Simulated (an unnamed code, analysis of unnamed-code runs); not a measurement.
# Cr_Al in AlN (P6_3mc), charge 0, part 2 of 2

Wanted: the geometry of Cr_Al at charge 0 in AlN (P6_3mc), and the states that it brings. We take a cell of 72 host atoms with 1 Al taken out and 1 Cr put in.

unnamed code; plane-wave PAW DFT, PBE; relaxation and single points of a defect supercell.

So far: The starting structure; Relaxation, PBE.

## (2) Relaxation, PBE (continued)

Level of this step: plane-wave PAW DFT, PBE; relaxation of all atoms of a defect supercell (unnamed code).

Relaxation path:

| step | energy less that of the first step (eV) | largest force component (eV/Å) |
| --- | --- | --- |
| 1 | 0.0000 | 1.8754 |
| 2 | -1.3422 | 0.9103 |
| 3 | -1.8941 | 0.2077 |
| 4 | -1.8765 | 0.4291 |
| 5 | -1.9045 | 0.0237 |
| 6 | -1.9048 | 0.0102 |
| 7 | -1.9048 | 0.0071 |
| 8 | -1.9049 | 0.0070 |
| 9 | -1.9049 | 0.0061 |
| 10 | -1.9049 | 0.0084 |

Relaxation step 4 was tried and not accepted.

The atoms that moved most (Å, from the sites as typed, ahead of the random displacement, the mean shift of all atoms taken out):

| atom | dx | dy | dz | length |
| --- | --- | --- | --- | --- |
| N44 | 0.024 | 0.097 | -0.010 | 0.100 |
| N12 | -0.068 | -0.069 | -0.011 | 0.097 |
| Cr34 | -0.014 | 0.010 | -0.053 | 0.055 |
| N36 | 0.041 | -0.026 | -0.020 | 0.053 |
| N35 | -0.005 | 0.003 | 0.030 | 0.031 |
| Al66 | 0.019 | 0.012 | 0.011 | 0.025 |
| Al2 | 0.000 | -0.022 | 0.011 | 0.025 |
| Al41 | 0.007 | 0.022 | -0.009 | 0.025 |

The largest force component ends at 0.0084 eV/Å, within the tolerance of 0.01 eV/Å. The energy fell by 1.90 eV, counted from the randomly displaced start.

Neighbours of Cr34 at the end:

| atom | distance (Å) |
| --- | --- |
| N36 | 1.955 |
| N12 | 1.972 |
| N44 | 1.973 |
| N39 | 1.984 |
| N35 | 3.020 |
| Al41 | 3.064 |
| Al9 | 3.065 |
| Al33 | 3.083 |
| Al10 | 3.132 |
| Al42 | 3.132 |
| Al45 | 3.133 |
| Al13 | 3.134 |
| Al37 | 3.136 |

## (3) Single point on the relaxed structure

This run also reports how far each state near the gap is spread, and the spin density at the nuclei.

File q0_M3.point/input.yaml:

```yaml
crystal:
  checkpoint: "../q0_M3.relax_smeared.run"
  host: checkpoint
basis:
  ecutwfc: 420
  xc_grid: 2
hamiltonian:
  xc: pbe
kpoints:
  mp_grid: { grid: [1, 1, 1] }
magnetization:
  spin_polarized: true
  initial_magnetization: 3
  spin_locking: { lock_magnetization: hard }
scf:
  occupations: { method: fermi_dirac, width: 0.01 }
  max_iter: 60
output:
  forces: true
  eigenvalues: true
  charged_corrections:
    epsilon: [4.48, 4.48, 4.7]
    static_epsilon: [8.29, 8.29, 9.84]
    defect_position: [0.444444, 0.555556, 0.4985]
  eigenstates: { localisation: true }
  populations: true
  efg: {}
  band_densities: [{ bands: [v1, v1] }, { bands: [c1, c1] }]
  write_density: true
  write_potential: true
  volumetric_format: npy
checkpoint:
  read: "../q0_M3.relax_smeared.run"
  write: "../q0_M3.point.run"
  compress: false
  write_wavefunctions: false
  write_every: 100000
```

On the command line:

```bash
$ dft run input.yaml --threads 4 --pin off --max-ram 7536MiB --backend cpu --events-out ev --progress --plain --runs-dir out
```

Numbers of over 12 decimals in the logs are rounded to 6 here.

Output:

```text
[...]
crystal.checkpoint: the structure is that of <dir>, a `relax` run, at its step 10: its result, under pbe at a charge of 0 e; 72 atoms read, 1 with a starting moment; crystal.structure_sha256 for this input is
[...]
Crystal: 72 atoms, lattice volume = 766.450 Å³
Basis set: ecut = 420 eV, 14913 PW (Γ), exchange–correlation on 128×128×144 points (8 copies of the dense FFT grid, shifted against one another)
Bands: 223, of which v1, the nominal top of the filled ones, is band 150 counted from 1 (149 counted from 0)
Symmetry: 1 space group operations
[...]
k-points: 1
[...]
Stability of the state it starts from, as read at its close in the collinear treatment: not read negative (Ritz values of 1 − χ₀K, real part plus size of imaginary part, from 0.28 to 0.30, by its mixing steps under no symmetry); [...]
Starting moments: Σ|m| = 3 μB on 1 of 72 sites; this step starts from the density that it was given
[...]
SCF iter   1: F=—  HF=-36106.786346 eV  |F-HF|=—  |Δ(HF+E_count)|=         —  Δρ=1.60e-6 (↑1.60e-6 ↓1.15e-6)  dr2=4.06e-8  dr2_m=2.45e-9  M=3.000 μB ∫|m|=3.254 μB  β_m=0.30  ethr=4.29e-11  ⟨swp⟩=3.5  Hψ=1057  notcnv=0
[...]
SCF iter   2: F=-36106.786346 eV  HF=-36106.786346 eV  |F-HF|=3.19e-9  |Δ(HF+E_count)|=   7.93e-9  Δρ=9.75e-7 (↑9.75e-7 ↓4.50e-7)  dr2=6.54e-9  dr2_m=1.54e-9  M=3.000 μB ∫|m|=3.254 μB  ethr=1.36e-11  ⟨swp⟩=6.0  Hψ=1706  notcnv=0
SCF 1 converged in 2 iterations: F = -36106.786346 eV  dr2 = 6.54e-9
[...]
SCF converged after 2 iterations
[...]
Magnetization: 3.0000 μB (151.0000 up, 148.0000 down)
Absolute magnetization: 3.2593 μB (∫|ρ↑−ρ↓|, with the PAW one-centre terms)
[...]
Per-site moments (μB) at R_I (Å): [(9.765193777921255e-5, 0.783589), (0.00292631, 0.769955), (0.000731698, 0.781215), [... 69 left out ...]
Free energy (F): -36106.786346 eV
[...]
Internal energy: -36106.786346 eV  (E = F + TS)
E sigma→0 (E₀):  -36106.786346 eV
Entropy (-TS):   -0.000000 eV (-0.000 meV/atom)
Fermi energy:    9.833626 (↑ 9.833626, ↓ 9.013828) eV
[...]
--- Forces (eV/Å), atoms counted from 1 ---
  atom   1  Al    -0.00063759    -0.00060830    -0.00218421
  atom   2  Al     0.00194412     0.00033419     0.00066688
  [... 9 atoms left out ...]
  atom  12  N     -0.00085260     0.00292081    -0.00186602
  atom  13  Al    -0.00019009     0.00088478     0.00111361
  [... 20 atoms left out ...]
  atom  34  Cr    -0.00308194     0.00462362    -0.00398433
  atom  35  N     -0.00086901     0.00017945    -0.00201851
  atom  36  N      0.00091923     0.00168002    -0.00050691
  atom  37  Al    -0.00094332    -0.00119812    -0.00078085
  [... 1 atom left out ...]
  atom  39  N      0.00177220     0.00009943     0.00706917
  [... 1 atom left out ...]
  atom  41  Al    -0.00035206    -0.00047016    -0.00355914
  [... 2 atoms left out ...]
  atom  44  N      0.00007106    -0.00844514     0.00230013
  atom  45  Al     0.00127128     0.00021276    -0.00148708
  [... 27 atoms left out ...]
  max |Σ_I F_I| component: 2.63e-4 eV/Å
--- PAW observables at the nuclei: V_zz in 10²¹ V/m², potentials from the cell's mean, atoms counted from 1 ---
  [... 22 lines on atoms farther from the defect left out ...]
  atom  12  N  V_zz =    -1.521197   η = 0.2571   by run symmetry: allowed
            electrostatic potential = -516.514771 V   contact ρ = 1412.967562 e/Å³   contact ρ_s (e/Å³): all electrons -0.022144, valence +0.001526
  atom  13  Al V_zz =    +0.910770   η = 0.1792   by run symmetry: allowed
[...]
atom  34  Cr V_zz =    +8.709438   η = 0.7710   by run symmetry: allowed
[...]
atom  35  N  V_zz =    +0.947795   η = 0.0541   by run symmetry: allowed
[...]
atom  36  N  V_zz =    +1.607774   η = 0.9296   by run symmetry: allowed
[...]
atom  37  Al V_zz =    +0.890372   η = 0.2413   by run symmetry: allowed
[...]
atom  39  N  V_zz =    +1.835432   η = 0.3088   by run symmetry: allowed
[...]
atom  41  Al V_zz =    +0.914014   η = 0.4288   by run symmetry: allowed
[...]
atom  44  N  V_zz =    -1.513484   η = 0.2281   by run symmetry: allowed
[...]
atom  45  Al V_zz =    +0.906374   η = 0.1663   by run symmetry: allowed
[...]
--- Band table (eV) ---
[...]
--- Löwdin populations: 72 sites ---
  site symbol       q [e]    m [muB]
     0     Al      1.8945     0.0004
     1     Al      1.9156     0.0190
  [... 9 atoms left out ...]
    11      N      5.9943     0.0464
    12     Al      1.9096     0.0099
  [... 20 atoms left out ...]
    33     Cr     12.9194     2.7088
    34      N      6.0350    -0.0018
    35      N      5.9362    -0.0118
    36     Al      1.9062     0.0076
  [... 1 atom left out ...]
    38      N      5.9527    -0.0151
  [... 1 atom left out ...]
    40     Al      1.9134     0.0094
  [... 2 atoms left out ...]
    43      N      5.9972     0.0490
    44     Al      1.9097     0.0100
  [... 27 atoms left out ...]
  spilling = 0.007917 (of n_electrons = 299.000000)
--- Band densities, each state counted as filled ---
  window                                       electrons  max residual (eV)  cut levels
  bands: [v1, v1]                    1.000000 + 1.000000             2.5e-5           0
  bands: [c1, c1]                    1.000000 + 1.000000             2.6e-5           0
```

Run time: 6 s. Hardware: 4 threads of AMD EPYC 9R45, shared host; peak memory 1.3 GiB; 22 s of CPU time.

From eigenstates.tsv, first k-point; energies on the run's zero. The participation number counts the atoms that a state is spread over, of 72; bands count from 0.

| spin | band | energy (eV) | occupation | participation | largest share on | share |
| --- | --- | --- | --- | --- | --- | --- |
| down | 142 | 6.582 | 1.00 | 30.4 | N11 | 0.06 |
| down | 143 | 6.586 | 1.00 | 25.3 | N23 | 0.10 |
| down | 144 | 6.612 | 1.00 | 27.2 | N23 | 0.07 |
| down | 145 | 6.872 | 1.00 | 41.2 | N51 | 0.04 |
| down | 146 | 6.874 | 1.00 | 42.4 | N51 | 0.04 |
| down | 147 | 7.087 | 1.00 | 44.3 | N19 | 0.03 |
| down | 148 | 10.941 | 0.00 | 2.6 | Cr34 | 0.61 |
| down | 149 | 10.973 | 0.00 | 1.9 | Cr34 | 0.72 |
| down | 150 | 11.041 | 0.00 | 2.0 | Cr34 | 0.70 |
| down | 151 | 11.102 | 0.00 | 5.2 | Cr34 | 0.43 |
| down | 152 | 11.210 | 0.00 | 18.0 | Cr34 | 0.21 |
| up | 145 | 6.861 | 1.00 | 39.7 | N24 | 0.04 |
| up | 146 | 6.864 | 1.00 | 40.0 | N8 | 0.04 |
| up | 147 | 7.070 | 1.00 | 43.6 | N19 | 0.03 |
| up | 148 | 8.400 | 1.00 | 2.0 | Cr34 | 0.70 |
| up | 149 | 8.503 | 1.00 | 1.9 | Cr34 | 0.71 |
| up | 150 | 9.688 | 1.00 | 2.8 | Cr34 | 0.57 |
| up | 151 | 9.979 | 0.00 | 2.7 | Cr34 | 0.59 |
| up | 152 | 10.067 | 0.00 | 2.6 | Cr34 | 0.61 |
| up | 153 | 11.151 | 0.00 | 71.1 | N20 | 0.02 |
| up | 154 | 12.242 | 0.00 | 66.0 | Al18 | 0.03 |
| up | 155 | 12.246 | 0.00 | 65.7 | Al18 | 0.03 |

Under PBE at the zone centre alone, the highest filled state is spin up, spread over 3 of 72 atoms, and the lowest empty one, 0.29 eV above it, is spin up, spread over 3 of 72 atoms.

Valence electrons by atom (Löwdin), nearest atoms first, with the excess over far atoms of the same element, which can also hold differences between inequivalent host sites (the log counts sites from 0):

| atom | distance from the centre (Å) | electrons | excess |
| --- | --- | --- | --- |
| Cr34 | 0.05 | 12.919 | - |
| N39 | 1.93 | 5.953 | -0.087 |
| N36 | 1.96 | 5.936 | -0.103 |
| N12 | 1.99 | 5.994 | -0.045 |
| N44 | 1.99 | 5.997 | -0.042 |
| N35 | 3.07 | 6.035 | -0.004 |
| Al37 | 3.09 | 1.906 | 0.011 |
| Al45 | 3.09 | 1.910 | 0.014 |

The largest moments in the atoms' spheres: Cr34 2.18, N44 0.02, N12 0.02, N52 0.01, N39 -0.01, Al26 0.00 μB.

Contact couplings A = (2/3) μ0 ge μB gN μN ρs / (2S h), for each element's most abundant magnetic isotope:

| atom | isotope | distance from the centre (Å) | contact spin density (e/Å³) | A (MHz) |
| --- | --- | --- | --- | --- |
| Cr34 | 53Cr | 0.05 | -1.81 | 22.7 |
| Al58 | 27Al | 3.13 | 0.183 | 10.5 |
| Al26 | 27Al | 3.13 | 0.181 | 10.4 |
| Al45 | 27Al | 3.09 | 0.130 | 7.5 |
| Al10 | 27Al | 3.14 | 0.127 | 7.3 |
| Al13 | 27Al | 3.09 | 0.126 | 7.3 |
| Al42 | 27Al | 3.14 | 0.121 | 7.0 |
| Al33 | 27Al | 3.12 | 0.108 | 6.2 |
| Al2 | 27Al | 3.15 | 0.0883 | 5.1 |
| Al9 | 27Al | 3.11 | 0.0845 | 4.9 |

Spin density in the ac plane at fractional y = 0.556, through the centre, with atoms of Al and N and Cr within 0.45 Å of it.

Ten even steps from '_' (-0.1 e/Å³) to '@' (2.8 e/Å³), each cell a mean:
```
____________________________________________________
____________________________________________________
____________________________________________________
____________________________________________________
____________________________________________________
____________________________________________________
____________________________________________________
____________________________________________________
____________________________________________________
____________________________________________________
____________________..::::..________________________
____________________==@@##::________________________
__________________..==@@**::________________________
____________________......__________________________
____________________________________________________
____________________________________________________
____________________________________________________
____________________________________________________
____________________________________________________
____________________________________________________
____________________________________________________
____________________________________________________
____________________________________________________
____________________________________________________
```
Columns run along a (9.4 Å), rows up along c (10.0 Å). Atoms in or near the plane, at fractional coordinates: Al at (0.11, 0.50), N at (0.11, 0.19), Al at (0.11, 0.00), N at (0.11, 0.69), Cr at (0.44, 0.49), N at (0.44, 0.19), Al at (0.44, 0.00), N at (0.44, 0.69), Al at (0.78, 0.50), N at (0.78, 0.19), Al at (0.78, 0.00), N at (0.78, 0.69).

Electrostatic potential energy in the ac plane at fractional y = 0.556, through the centre, with atoms of Al and N and Cr within 0.45 Å of it. With pseudopotentials it is smooth inside the atoms' cores, unlike the true potential.

Values in eV, 13 rows by 16 columns, each cell a mean:
```
  1  -5  -5   2   9   5  -5  -4  -2   8   8  -3  -4  -5   6   9
  9   6   6   9  10  10   7   6   9  10  10   8   5   7  10  10
  8   9   9   7   3   6   9   9   8   3   4   9   9   9   5   3
  3 -27 -23   4   1   4 -17 -30  -2   2   2  -4 -31 -12   4   1
  7 -19 -15   8   9   9  -9 -21   3   9   9   1 -23  -6   9   9
  3  -4  -4   5  10   6  -9 -15   0  10   9   0  -4  -2   7  10
 -3  -1  -3  -1   9   0 -28 -32 -16   8   7  -5   2  -5   4   9
  6  -2  -1   7  10   7  -7 -13   1   9   9   3  -3   1   9  10
  9  10  10   9   8   9   9   9   9   8   8  10  10  10   8   7
  6  -3  -2   5   0   4   0  -7   5   1   1   5  -6   3   3  -1
  4 -35 -32   5   6   7 -22 -38  -4   6   6  -7 -40 -18   7   5
  8  -3  -1   8  10   9   2  -4   6  10  10   5  -5   3  10  10
 -2  -3  -4   0   9   3  -5  -2  -4   8   7  -5  -1  -6   5   9
```
Columns run along a (9.4 Å; values clipped at the 3rd and 97th percentile), rows up along c (10.0 Å). Atoms in or near the plane, at fractional coordinates: Al at (0.11, 0.50), N at (0.11, 0.19), Al at (0.11, 0.00), N at (0.11, 0.69), Cr at (0.44, 0.49), N at (0.44, 0.19), Al at (0.44, 0.00), N at (0.44, 0.69), Al at (0.78, 0.50), N at (0.78, 0.19), Al at (0.78, 0.00), N at (0.78, 0.69).

Valence density in the ac plane at fractional y = 0.556, through the centre, with atoms of Al and N and Cr within 0.45 Å of it. It is the smooth field of the valence electrons, not physical close to the nuclei.

Ten steps, logarithmic in the rise over the least value, from '_' (0 e/Å³) to '@' (16 e/Å³), each cell a mean:
```
::..______::::::::::______..::::::::..______..::::::
::..____..::::::::....____..::::::::..______..::::::
..________..........________..........______........
______________..______________....______________....
__..........______..........________..........______
::--====--::..__..::--====--....__..::--==--::..__..
::==****++--......--++****==::....::==++**++==::....
::++****++--......--++****++::....::==******==::....
::--++++==::..__..::==++++--..____..--==++==--..____
..::----::..______..::----::..______..::--::..______
__..........______::++##**==..______..........______
..________........--%%@@@@**::........______........
::..______..::::::==##@@@@**--::::::..______..::::::
::..____....::::::::==**++--::::::::..______..::::::
..________............................______....::..
________________________________..______________....
__..........______..........________..........______
..--====--::..__..::--====--::..__..::--==--::..__..
::==****++--......--++****==::....::==++**++==::....
::++****++--......--++****++::....::==******==::....
::--++++==::..__..::==++++--..____..--++++++--..____
..::----::..______..::----::..______..::----..______
__..........______..........________..........______
..________..........________..........______........
```
Columns run along a (9.4 Å), rows up along c (10.0 Å). Atoms in or near the plane, at fractional coordinates: Al at (0.11, 0.50), N at (0.11, 0.19), Al at (0.11, 0.00), N at (0.11, 0.69), Cr at (0.44, 0.49), N at (0.44, 0.19), Al at (0.44, 0.00), N at (0.44, 0.69), Al at (0.78, 0.50), N at (0.78, 0.19), Al at (0.78, 0.00), N at (0.78, 0.69).

From the caveats of place-levels on the PBE run of this state at the zone centre alone, each cut to its opening words:

- charge 0 (3 μB): its only k-point is the zone centre, where a defect's energies can be off by tenths of an eV or more
- charge 0 (3 μB): flagged: stability check not made

## (4) What came out

```json
{"charge": "0", "total moment": "3.00 μB, locked in the input", "energy gained in the first finished relaxation of this state as set up": "1.90 eV, from the randomly displaced start", "largest displacement from the ideal sites": "0.10 Å", "neighbours of Cr34": "N 1.96, N 1.97, N 1.97, N 1.98, N 3.02, Al 3.06, Al 3.07, Al 3.08 Å", "move of Cr34 off its site": "0.06 Å", "highest filled state at the first k-point": "spin up, spread over 3 of 72 atoms", "lowest empty state at the first k-point": "0.29 eV above it, spin up, spread over 3 of 72 atoms", "largest moment in an atom's sphere": "2.18 μB on Cr34", "largest contact hyperfine coupling": "23 MHz (53Cr, Cr34)"}
```

In words: At charge 0 the cell relaxes by 1.90 eV from its start (a figure that depends in part on that start) in its first finished relaxation; after the last one (PBE) atoms stand up to 0.10 Å from the ideal sites; at the first k-point the highest filled state is spread over 3 of 72 atoms and the lowest empty one lies 0.29 eV above it. place-levels (PBE) holds charge 0 at 3 μB. The energy fell by 1.905 eV from the randomly displaced start; against the sites as typed, N44 ends farthest off, by 0.10 Å, once the mean shift is taken out. Keep in mind: sampling at the zone centre alone can move energies of charged and open-shell states by tenths of an eV or more in cells of this size; PBE makes the gap too small and tends to spread out bound carriers.

[Logs are printed without paths, hosts, clocks, repeated set-up lines and the standing remarks that a program may print on its own settings, such as how far it seeks lower states.]

[Hosts, paths, dates, database ids (printed as entryN), source tags and the programs' standing remarks are cut or masked in the printed files.]

[A defect's name tells the site on which it was built; relaxed atoms can leave that site.]

[For some hosts the program warned that the k-mesh of the response run may be too coarse for force constants and the static dielectric constant; such warnings are not shown here.]
